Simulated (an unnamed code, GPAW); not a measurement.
# Optical spectrum of LiTaO2 (model structure), level by level

Settings are changed, step by step, from a base run on LiTaO2 (model structure). The structure is a model built here, which may or may not match a known phase. It was built so: All S replaced by O and V replaced by Ta in the P-3m1 structure of LiVS2. The cell is first relaxed with the unnamed code.

Calculated with GPAW 26.7.0; DFT, PBE, plane-wave PAW (GPAW data sets), scalar-relativistic, RPA, optical limit.

### Step 1. Starting point

It takes space group P-3m1 (No. 164, trigonal). Conventional cell: a = 3.002 Å, b = 3.002 Å, c = 5.452 Å, α = 90.00°, β = 90.00°, γ = 120.00°. Nearest to Ta lie 6 O at 2.16 Å. Nearest to O lie 3 Ta at 2.16 Å and 3 Li at 2.26 Å. Nearest to Li lie 6 O at 2.26 Å. All S replaced by O and V replaced by Ta in the P-3m1 structure of LiVS2. Farther neighbours and most contacts between anions are not listed.

### Step 2. Relaxation

The structure was built or cut out here, so it is relaxed before any spectrum is computed.

This step: DFT, PBE, plane-wave PAW, default files, scalar-relativistic, relaxation (unnamed code).

Contents of input.yaml:

```yaml
crystal:
  lattice:
    - [3.0023397798, 0.0, 0.0]
    - [-1.5011698899, 2.6001025201, 0.0]
    - [0.0, 0.0, 5.45178291]
  atoms:
    - { symbol: Ta, position: [0.0, 0.0, 0.0] }
    - { symbol: O, position: [0.6666666667, 0.3333333333, 0.765] }
    - { symbol: O, position: [0.3333333333, 0.6666666667, 0.235] }
    - { symbol: Li, position: [0.0, 0.0, 0.5] }
kpoints:
  mp_grid: { grid: [9, 9, 4] }
scf:
  occupations: { method: fermi_dirac, width: 0.05 }
hamiltonian:
  xc: pbe
output:
  forces: true
  stress: true
relax:
  f_tol: 0.02
  max_steps: 50
  cell: {}
```

Command:

```
dft run input.yaml --threads 1 --pin off --max-ram 4096MiB --backend cpu --events-out ev --progress --plain --runs-dir out
```

Numbers of over 12 decimals in the logs are rounded to 6 here.

Output:

```text
Engine: dft, aarch64-unknown-linux-gnu
Pseudopotentials: kind: paw
Pseudopotential: Ta, paw, valence charge 13, recommended cutoff 420 eV (normal), Ta.paw
Pseudopotential: O, paw, valence charge 6, recommended cutoff 420 eV (normal), O.paw
Pseudopotential: Li, paw, valence charge 3, recommended cutoff 420 eV (normal), Li.paw
Functional definition: PBE
  parameter kappa = 0.804
[...]
F+E_penalty+E_count = -11275.33501328 eV   max|allowed force component| = 3.269e-3 eV/Å   (the final SCF, on the basis selected at the relaxed cell)
  cell:  # Å, volume = 39.3216 Å³
    - [2.853370, 0.0, 0.0]
    - [-1.426685, 2.471091, 0]
    - [0.0, 0, 5.576785]
  atoms:
    - { symbol: Ta, position: [0, 0, 0.0] }
    - { symbol: O, position: [0.666667, 0.333333, 0.744626] }
    - { symbol: O, position: [0.333333, 0.666667, 0.255374] }
    - { symbol: Li, position: [0, 0, 0.5] }
[key lines of the parts left out:]
SCF converged after 6 iterations
Free energy (F): -11275.335013 eV
Fermi energy:    13.400181 eV
P = ⅓ Tr σ = 0.0336 GPa (0.336 kbar)
```

Elapsed: 15 s, on 1 thread of Arm Neoverse V1, shared host; peak memory 0.34 GiB.

Relaxation path:

| step | energy less that of the first step (eV) | largest force component (eV/Å) | pressure (GPa) | volume (Å³) |
| --- | --- | --- | --- | --- |
| 1 | 0.0000 | 1.4380 | -3.80 | 42.56 |
| 2 | -0.4059 | 0.0449 | -1.97 | 40.16 |
| 3 | -0.4225 | 0.0007 | -0.08 | 39.39 |
| 4 | -0.4227 | 0.0064 | 0.06 | 39.38 |
| 5 | -0.4226 | 0.0025 | 0.02 | 39.40 |
| 6* | -0.4169 | 0.0026 | -0.30 | 39.40 |
| 7 | -0.4173 | 0.0032 | 0.04 | 39.32 |
| 8* | -0.4171 | 0.0033 | 0.03 | 39.32 |

Relaxation steps marked * repeat the geometry before them on a plane-wave basis chosen anew for their cell, so energy and pressure can jump there.

The run keeps the 12 symmetry operations that it works with, so distortions that break them were not tested.

| conventional cell, symmetrised | before | after | change |
| --- | --- | --- | --- |
| a (Å) | 3.002 | 2.853 | -5.0 % |
| b (Å) | 3.002 | 2.853 | -5.0 % |
| c (Å) | 5.452 | 5.577 | +2.3 % |
| volume (Å³/atom) | 10.64 | 9.83 | -7.6 % |

The atoms that moved most (Å, as changes of fractional coordinates times the final cell):

| atom | dx | dy | dz | length |
| --- | --- | --- | --- | --- |
| O3 | 0.000 | 0.000 | 0.114 | 0.114 |
| O2 | 0.000 | 0.000 | -0.114 | 0.114 |

Final coordinates:

```xyz
4
Lattice="2.8534 0.0000 0.0000 -1.4267 2.4711 0.0000 0.0000 0.0000 5.5768" Properties=species:S:1:pos:R:3 pbc="T T T"
Ta    0.0000    0.0000    0.0000
O     1.4267    0.8237    4.1526
O     0.0000    1.6474    1.4242
Li    0.0000    0.0000    2.7884
```

The relaxation ends with a largest force component of 0.0033 eV/Å and a pressure of 0.03 GPa.

### Step 3. Ground state

The self-consistent density comes first; it also tells whether there is a gap, which decides the occupations and the need for a Drude term.

This step: DFT, PBE, plane-wave PAW (GPAW data sets), scalar-relativistic, ground state (GPAW 26.7.0).

Contents of gs.py:

```python
from ase import Atoms
from ase.dft.bandgap import bandgap
from gpaw import GPAW, PW, FermiDirac

atoms = Atoms(['Ta', 'O', 'O', 'Li'],
              cell=[[2.853370074491, 0.000000000029, 0.000000000000],
                    [-1.426685037271, 2.471090970893, 0.000000000000],
                    [0.000000000000, 0.000000000000, 5.576784711400]],
              scaled_positions=[[0.000000000000, 0.000000000000, 0.000000000000],
                                [0.666666666667, 0.333333333333, 0.744625672300],
                                [0.333333333333, 0.666666666667, 0.255374327700],
                                [0.000000000000, 1.000000000000, 0.500000000000]],
              pbc=[True, True, True])
atoms.calc = GPAW(mode=PW(500), xc='PBE', kpts={'size': (9, 9, 4), 'gamma': True},
                  occupations=FermiDirac(0.05), maxiter=150, txt='gs.txt')
print('energy (eV)', atoms.get_potential_energy())
print('Fermi level (eV)', atoms.calc.get_fermi_level())
print('valence electrons', atoms.calc.get_number_of_electrons())
print('gap (eV)', bandgap(atoms.calc, output=None)[0])
print('direct gap (eV)', bandgap(atoms.calc, direct=True, output=None)[0])
atoms.calc.write('gs.gpw')
```

Command:

```
OMP_NUM_THREADS=1 python gs.py
```

Output:

```text
__  _  _
 | _ |_)|_||  |
 |__||  | ||/\| - 26.7.0

Versions:
  Python: 3.12.14
  ASE:    3.29.0
  Numpy:  2.5.5
  Scipy:  1.18.1
  Libxc:  7.0.0

Input parameters:
  mode=PW(ecut=500.0),
  kpts=MonkhorstPack(size=(9, 9, 4), gamma=True),
  maxiter=150,
  occupations=Occupations(name='fermi-dirac', width=0.05, fixmagmom=False),
  xc=XC(name='PBE')

Diagonalizing LCAO Hamiltonian
Converting LCAO to pw mode

[...]
| band index |      eig [eV] | occ [0-2] |
|          0 |       -59.334 |     2.000 |
|        ... |               |           |
|          5 |        -9.966 |     2.000 |
|          6 |         0.929 |     2.000 |
[...]
|         18 |        15.616 |     0.000 |
|         19 |        18.861 |     0.000 |

No gap
No difference between direct/indirect transitions

--- standard output ---
energy (eV) -29.788810
Fermi level (eV) 9.293295
valence electrons 26.0
gap (eV) 0.0
direct gap (eV) 0.0
[key lines of the parts left out:]
Converged in 9 steps
Free energy:     -29.791780
dipole moment: (-5.929627, -10.270415, -19.980860)  # |e|*Ang
```

Numbers from this step:

| Property | Result |
| --- | --- |
| energy | -29.79 eV |
| Fermi energy | 9.293 eV |
| electrons | 26 |

There are states at the Fermi level within the smearing, so the occupations stay smeared and the carriers get a Drude term.

### Step 4. Bands for the response

At the fixed density, many empty bands are solved on the mesh of the response, since the spectrum sums over them.

This step: DFT, PBE, plane-wave PAW (GPAW data sets), scalar-relativistic, bands at fixed density (GPAW 26.7.0).

Contents of nscf.py:

```python
from ase.dft.bandgap import bandgap
from gpaw import GPAW, FermiDirac

calc = GPAW('gs.gpw').fixed_density(kpts={'size': (13, 13, 6), 'gamma': True}, nbands=40, convergence={'bands': 34},
                                    occupations=FermiDirac(0.05), txt='nscf.txt')
print('gap (eV)', bandgap(calc, output=None)[0])
print('direct gap (eV)', bandgap(calc, direct=True, output=None)[0])
print('top band over the Fermi level (eV)', min(calc.get_eigenvalues(kpt=k)[33] for k in range(len(calc.get_ibz_k_points()))) - calc.get_fermi_level())
calc.write('full.gpw', mode='all')
```

Command:

```
OMP_NUM_THREADS=1 python nscf.py
```

Output:

```text
Diagonalizing LCAO Hamiltonian
Converting LCAO to pw mode
convergence criteria:
- Maximum integral of absolute [eigenst]ate change: 4e-08 eV^2 / valence electron
maximum number of iterations: 150

SCF iterations
|iter     |      energy | eigst |  dens |
|iter:   1||             | +3.02 |       |
|iter:   2||             | +1.46 |       |
|iter:   3||             | +0.54 |       |
[...]
|iter:  11||             | -6.14 |       |
|iter:  12||             | -6.97 |       |
|iter:  13||             | -7.57c|       |
SCF steps: 13
  __  _  _
 | _ |_)|_||  |
 |__||  | ||/\| - 26.7.0

Versions:
  Python: 3.12.14
  ASE:    3.29.0
  Numpy:  2.5.5
  Scipy:  1.18.1
  Libxc:  7.0.0

Input parameters:
  mode=PW(ecut=500.0),
  convergence={'bands': 34},
  gpts=array([15, 15, 30]),
  kpts=MonkhorstPack(size=(13, 13, 6), gamma=True),
  maxiter=150,
  nbands=40,
  occupations=Occupations(name='fermi-dirac', width=0.05, fixmagmom=False),
  parallel={},
  xc=XC(name='PBE')

--- standard output ---
gap (eV) 0.0
direct gap (eV) 0.0
top band over the Fermi level (eV) 26.143538
```

### Step 5. Dielectric function, RPA

Local fields let the induced charge screen the field inside the cell, which as a rule lowers ε, most along directions where the density is uneven.

This step: DFT, PBE, plane-wave PAW (GPAW data sets), scalar-relativistic, RPA, optical limit (GPAW 26.7.0).

Contents of df.py:

```python
from gpaw.response.df import DielectricFunction

df = DielectricFunction('full.gpw', frequencies={'type': 'nonlinear', 'domega0': 0.03, 'omega2': 8},
                        ecut=60,
                        eta=0.2,
                        nbands=34,
                        rate=0.1,
                        txt='df.txt')
for direction in ['x', 'z']:
    df.get_dielectric_function(xc='RPA', direction=direction, filename=f'df_{direction}.csv')
```

Command:

```
OMP_NUM_THREADS=1 python df.py
```

Output:

```text
Using integrator: PointIntegrator
NonLinearFrequencyDescriptor(from 0.000 to 100.485 eV, 541 points)
Nonperiodic BCs:  [False False False]
Using integrator: PointIntegrator
NonLinearFrequencyDescriptor(from 0.000 to 100.485 eV, 541 points)
Nonperiodic BCs:  [False False False]
Using integrator: PointIntegrator

Calculating chi0 body with:
    Ground state adapter containing:
    Number of spins: 1
    Number of kpoints: 1014
    Number of irreducible kpoints: 112
    Number of completely occupied states: 12
    Number of partially occupied states: 14

[...]
Integral kind: spectral function wings

Calculating drude chi0 with:
    Number of frequency points:541
    Plasma frequency decay rate: 0.1 eV

    Ground state adapter containing:
    Number of spins: 1
    Number of kpoints: 1014
    Number of irreducible kpoints: 112
    Number of completely occupied states: 12
    Number of partially occupied states: 14

Symmetries of q_c:
    Direct symmetries (Uq -> q): 12
    Indirect symmetries (TUq -> q): 0
In total 12 allowed symmetries.

112 groups of equivalent kpoints. 88.954635% reduction.

Integral kind: intraband
Plasma frequency:
[[3.29-0.j 0.  -0.j 0.  +0.j]
 [0.  -0.j 3.29-0.j 0.  -0.j]
 [0.  -0.j 0.  -0.j 0.55-0.j]]
```

The Im ε has structure finer than the step of the table below, so its rows give means over 1 eV, whole bins alone (the curve runs from 0.305 to 21.9 eV). Peaks (eV: height): E ∥ x 3.8: 2.27, 8.1: 6.27; E ∥ z 10.4: 4.49, 12.3: 5.13.

Sum at mesh points, not converged in k. The Im ε by photon energy; means over each step:

| photon energy (eV) | E ∥ x | E ∥ z |
| --- | --- | --- |
| 1 | 36.8 | 1.94 |
| 2 | 5.67 | 0.449 |
| 3 | 1.49 | 0.227 |
| 4 | 1.91 | 0.813 |
| 5 | 1.53 | 1.10 |
| 6 | 2.24 | 1.04 |
| 7 | 4.30 | 1.08 |
| 8 | 5.90 | 1.70 |
| 9 | 5.81 | 2.97 |
| 10 | 4.39 | 3.87 |
| 11 | 2.18 | 4.17 |
| 12 | 1.53 | 4.32 |
| 13 | 1.20 | 2.89 |
| 14 | 1.23 | 2.40 |
| 15 | 1.46 | 1.80 |
| 16 | 1.52 | 1.88 |
| 17 | 1.41 | 1.94 |
| 18 | 1.35 | 1.81 |
| 19 | 1.37 | 1.66 |
| 20 | 1.41 | 1.13 |
| 21 | 1.34 | 0.892 |

### Step 6. ALDA kernel

ALDA on top of RPA lets exchange and correlation respond too.

This step: DFT, PBE, plane-wave PAW (GPAW data sets), scalar-relativistic, linear-response TDDFT with the ALDA kernel, optical limit (GPAW 26.7.0).

df.py, as its differences from that of step 5:

```diff
@@ -9,2 +9,2 @@
 for direction in ['x', 'z']:
-    df.get_dielectric_function(xc='RPA', direction=direction, filename=f'df_{direction}.csv')
+    df.get_dielectric_function(xc='ALDA', direction=direction, filename=f'df_{direction}.csv')
```

Command:

```
OMP_NUM_THREADS=1 python df.py
```

Output:

```text
Using integrator: PointIntegrator
NonLinearFrequencyDescriptor(from 0.000 to 100.485 eV, 541 points)
Nonperiodic BCs:  [False False False]
Using integrator: PointIntegrator
NonLinearFrequencyDescriptor(from 0.000 to 100.485 eV, 541 points)
Nonperiodic BCs:  [False False False]
Using integrator: PointIntegrator

Calculating chi0 body with:
    Ground state adapter containing:
    Number of spins: 1
    Number of kpoints: 1014
    Number of irreducible kpoints: 112
    Number of completely occupied states: 12
    Number of partially occupied states: 14

[...]
Integral kind: spectral function wings

Calculating drude chi0 with:
    Number of frequency points:541
    Plasma frequency decay rate: 0.1 eV

    Ground state adapter containing:
    Number of spins: 1
    Number of kpoints: 1014
    Number of irreducible kpoints: 112
    Number of completely occupied states: 12
    Number of partially occupied states: 14

Symmetries of q_c:
    Direct symmetries (Uq -> q): 12
    Indirect symmetries (TUq -> q): 0
In total 12 allowed symmetries.

112 groups of equivalent kpoints. 88.954635% reduction.

Integral kind: intraband
Plasma frequency:
[[3.29-0.j 0.  -0.j 0.  +0.j]
 [0.  -0.j 3.29-0.j 0.  -0.j]
 [0.  -0.j 0.  -0.j 0.55-0.j]]
```

The runs together, line E ∥ x. The Im ε, E ∥ x by photon energy; read off at these points:

| photon energy (eV) | base run | ALDA kernel |
| --- | --- | --- |
| 0.50 | 66.6 | 66.6 |
| 1.00 | 31.4 | 31.4 |
| 1.50 | 12.7 | 12.7 |
| 2.00 | 4.48 | 4.48 |
| 2.50 | 2.19 | 2.19 |
| 3.00 | 1.32 | 1.32 |
| 3.50 | 1.41 | 1.42 |
| 3.85 | 2.27 | 2.29 |
| 4.00 | 2.04 | 2.06 |
| 4.50 | 1.86 | 1.87 |
| 5.00 | 1.46 | 1.47 |
| 5.50 | 1.42 | 1.43 |
| 6.00 | 2.33 | 2.33 |
| 6.50 | 3.06 | 3.06 |
| 7.00 | 4.29 | 4.27 |
| 7.50 | 5.54 | 5.55 |
| 8.00 | 5.95 | 6.00 |
| 8.15 | 6.27 | 6.33 |
| 8.50 | 5.84 | 5.90 |
| 9.00 | 5.83 | 5.90 |
| 9.50 | 5.27 | 5.34 |
| 10.00 | 4.46 | 4.51 |
| 10.50 | 3.03 | 3.06 |
| 11.00 | 2.14 | 2.16 |
| 11.50 | 1.61 | 1.64 |
| 12.00 | 1.51 | 1.54 |
| 12.50 | 1.41 | 1.45 |
| 13.00 | 1.13 | 1.17 |
| 13.50 | 1.15 | 1.20 |
| 14.00 | 1.18 | 1.24 |
| 14.50 | 1.33 | 1.40 |
| 15.00 | 1.53 | 1.61 |
| 15.50 | 1.45 | 1.52 |
| 16.00 | 1.55 | 1.62 |
| 16.34 | 1.57 | 1.64 |
| 16.50 | 1.54 | 1.60 |
| 17.00 | 1.44 | 1.51 |
| 17.50 | 1.31 | 1.38 |
| 18.00 | 1.37 | 1.45 |
| 18.50 | 1.39 | 1.49 |
| 19.00 | 1.32 | 1.43 |
| 19.50 | 1.43 | 1.55 |
| 20.00 | 1.39 | 1.46 |
| 20.50 | 1.40 | 1.41 |
| 21.00 | 1.36 | 1.33 |
| 21.50 | 1.17 | 1.10 |

### Step 7. Outcome

What this shows: The carriers' damping of 0.1 eV is typed, not computed; it shapes the response at the lowest energies. The run has no spin polarisation; magnetic order or correlation, untested here, could change the spectrum. Spin-orbit coupling is left out although heavy atoms are present. In this version of GPAW the matrix elements of the optical limit are incomplete, which can lower ε − 1 by up to a tenth where first-row anions or d states rule, and shift it by more in d metals. GPAW's carrier term has the form −ωp²/(ω + i·rate)², which damps like twice the rate and fails at low energy, so the curves leave the lowest energies out. In the base run the sum runs over mesh points 0.20 Å⁻¹ apart with no interpolation, so peaks are partly noise of the mesh, and the Drude plasma energy, a sum over the Fermi surface, isn't converged.

[Machine, clock and banner lines and Python warnings are left out of the logs.]

[Logs are printed without paths, hosts, clocks, repeated set-up lines and the standing remarks that a program may print on its own settings, such as how far it seeks lower states.]

[Hosts, paths, dates, database ids (printed as entryN), source tags and the programs' standing remarks are cut or masked in the printed files.]
